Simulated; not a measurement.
## Magnetic state of CrBr2 from several starts

Aim: find out whether CrBr2 carries moments, and which collinear order costs least.

Program: an electronic-structure code. Level of theory: PBEsol; plane-wave spin-polarised DFT, collinear, default PAW files, self-consistent single point. Results are calculated unless marked as measured.

This is a report of a sequence of runs, with most program output left out.

In doubt: couplings from runs with rigid moments are approximate, which bears on exchange couplings and what follows from them.

### 1. The structure

The structure is monoclinic, space group C2/m (No. 12). The conventional cell has a = 7.489 Å, b = 3.662 Å, c = 6.507 Å, α = 90.00°, β = 96.41°, γ = 90.00°. Nearest to Cr lie 6 Br at 2.55 to 3.20 Å. Nearest to Br lie 3 Cr at 2.55 to 3.20 Å. Farther neighbours and most contacts between anions are not listed.

### 2. Order 1, typed as ferro +

The density is converged from the given moments; the state reached depends on that start.

All moments start parallel, the simplest order.

Input file input.yaml:

```yaml
crystal:
  lattice:
    - [3.744669, -1.831055, 0.0]
    - [3.744669, 1.831055, 0.0]
    - [-0.726847, 0.0, 6.465946]
  atoms:
    - { symbol: Cr, position: [0.0, 0.0, 0.0], spin: 3.0 }
    - { symbol: Br, position: [0.645774, 0.645774, 0.233228] }
    - { symbol: Br, position: [0.354226, 0.354226, 0.766772] }
magnetization:
  spin_polarized: true
kpoints:
  mp_grid: { grid: [10, 10, 6] }
hamiltonian:
  xc: pbesol
scf:
  occupations: { method: fermi_dirac, width: 0.1 }
  lower_state_search: "off"
checkpoint:
  write: ground.run
  compress: false
  write_wavefunctions: false
  write_every: 100000
```

Run with:

```bash
$ dft run input.yaml --threads 2 --pin off --max-ram 5120MiB --backend cpu --events-out ev --progress --plain --runs-dir out
```

The job ended after 17 s (2 threads of Arm Neoverse V2, shared host; peak memory 0.65 GiB; 33 s of CPU time).

Site moment by atom:

```
atom  site moment (μB)
 Cr1              3.50
 Br2             -0.02
 Br3             -0.02
```

The run ends ferromagnetic, with moments up to 3.50 μB.

### 3. Start 2: antiferro q=(1/2,1/2,0) +−

Wavevectors q are in fractions of the reciprocal vectors of the first cell as typed.

Now an order with opposed moments, at the same cutoff and smearing.

The cell is doubled to 6 atoms to hold this order.

input.yaml, the sections that differ from step 2:

```yaml
crystal:
  lattice:
    - [7.489338, -3.66211, 0.0]
    - [7.489338, 0.0, 0.0]
    - [-0.726847, 0.0, 6.465946]
  atoms:
    - { symbol: Cr, position: [0.0, 0.0, 0.0], spin: 3.0 }
    - { symbol: Cr, position: [0.5, 0.0, 0.0], spin: -3.0 }
    - { symbol: Br, position: [0.0, 0.645774, 0.233228] }
    - { symbol: Br, position: [0.5, 0.645774, 0.233228] }
    - { symbol: Br, position: [0.0, 0.354226, 0.766772] }
    - { symbol: Br, position: [0.5, 0.354226, 0.766772] }
kpoints:
  mp_grid: { grid: [5, 10, 6] }
# magnetization, hamiltonian, scf, checkpoint: as in step 2
```

Run time: 15 s. Hardware: 2 threads; peak memory 0.99 GiB; 30 s of CPU time.

Site moment by atom:

```
atom  site moment (μB)
 Cr1              3.48
 Cr2             -3.48
 Br3              0.05
 Br4             -0.05
 Br5              0.05
 Br6             -0.05
```

The run ends antiferromagnetic, with moments up to 3.48 μB, 5.13 meV an atom below the first run in free energy.

### 4. Run 3 (antiferro q=(0,1/2,0) +−)

A self-consistent run from these starting moments shows which magnetic state they lead to.

The cell is doubled to 6 atoms to hold this order.

This run holds the same structure in another cell (a 8.337 → 4.168 Å, b 7.489 → 8.337 Å, α 96.4 → 95.8°, γ 26.1 → 52.1°).

input.yaml, the sections that differ from step 3:

```yaml
crystal:
  lattice:
    - [3.744669, -1.831055, 0.0]
    - [7.489338, 3.66211, 0.0]
    - [-0.726847, 0.0, 6.465946]
  atoms:
    - { symbol: Cr, position: [0.0, 0.0, 0.0], spin: 3.0 }
    - { symbol: Cr, position: [0.0, 0.5, 0.0], spin: -3.0 }
    - { symbol: Br, position: [0.645774, 0.322887, 0.233228] }
    - { symbol: Br, position: [0.645774, 0.822887, 0.233228] }
    - { symbol: Br, position: [0.354226, 0.177113, 0.766772] }
    - { symbol: Br, position: [0.354226, 0.677113, 0.766772] }
kpoints:
  mp_grid: { grid: [10, 5, 6] }
# magnetization, hamiltonian, scf, checkpoint: as in step 3
```

The job ended after 23 s (2 threads; peak memory 1.3 GiB).

Site moment by atom:

```
atom  site moment (μB)
 Cr1              3.47
 Cr2             -3.47
 Br3             -0.01
 Br4              0.01
 Br5              0.01
 Br6             -0.01
```

The run ends antiferromagnetic, with moments up to 3.47 μB, 7.48 meV an atom below the first run in free energy.

### 5. Energies of the orders

Lowest of the starts tried; no proof of the ground state. Ranking, by row:

```
               typed order        final state  order kept  energy over the lowest (meV an atom)  energy (meV a magnetic atom)  largest moment (μB)  net moment (μB a cell)  atoms
  antiferro q=(0,1/2,0) +-  antiferromagnetic         yes                                     0                             0                3.466                       0      6
antiferro q=(1/2,1/2,0) +-  antiferromagnetic         yes                                 2.351                         7.052                3.481                       0      6
                   ferro +      ferromagnetic         yes                                 7.476                         22.43                3.501                       4      3
```

### 6. Against a Heisenberg model

Couplings from a run on the lowest state (rigid moments), for some of the shells:

```
 pair  distance (Å)  mean J (meV)  range within the shell (meV)
Cr–Cr          3.66         -3.77                             0
Cr–Cr          4.17         -2.10                         0.057
Cr–Cr          6.51      -0.00349                             0
Cr–Cr          6.65       -0.0145                             0
Cr–Cr          7.32        -0.260                             0
Cr–Cr          7.37        0.0643                             0
Cr–Cr          7.47        0.0213                             0
Cr–Cr          7.49       -0.0246                             0
```

With E = −Σ J e·e over ordered pairs, summed pair by pair out to 11.61 Å, the orders cost (meV a magnetic atom):

```
               typed order  self-consistent  from the couplings
  antiferro q=(0,1/2,0) +-              0.0                 0.0
antiferro q=(1/2,1/2,0) +-              7.1                 7.2
                   ferro +             22.4                23.3
```

### 7. Results

| Quantity | Value |
| --- | --- |
| lowest state found | antiferromagnetic (typed antiferro q=(0,1/2,0) +−) |
| largest site moment in that state | 3.47 μB |
| net moment a cell in that state | 0 μB |
| next state | antiferromagnetic, 7.05 meV a magnetic atom higher |

Of the runs that finished, the antiferromagnetic state from the start «antiferro q=(0,1/2,0) +−» lies lowest, with moments up to 3.47 μB, 7.1 meV a magnetic atom below the next, another antiferromagnetic state. The moments on Cr change by no more than 2 % between the orders, so they keep their size. A coupling run on the lowest state with moments reads a negative rotation (-1.5 meV a cell at q = (0.25, 0.33, -0.50) of its cell, a point of a coarse mesh), so another order, collinear or not, may lie lower; for orders in the ranking the self-consistent energies outweigh this reading. The couplings rank the orders as the self-consistent runs do; the largest miss is 0.878 meV, on an order at 22.4 meV.

To bear in mind: Only the starts of this study were tried, which is no proof of the ground state: further patterns and wavevectors are not in the ranking. The cell is a computed entry of a database, at its computed volume; whether it is the phase that this substance takes at low temperature was not checked, so the results belong to this structure alone. The program's own search for lower states was off in the run that this rests on.

[Logs and program files are shortened in this print: banners, set-up blocks, solver, clock and traceback lines can be left out without a mark of their own.]

[Logs are printed without paths, hosts, clocks, repeated set-up lines and the standing remarks that a program may print on its own settings, such as how far it seeks lower states.]

[Hosts, paths, dates, database ids (printed as entryN), source tags and the programs' standing remarks are cut or masked in the printed files.]

[Where a cell is said to come from a database of computed structures, the database is the Materials Project.]
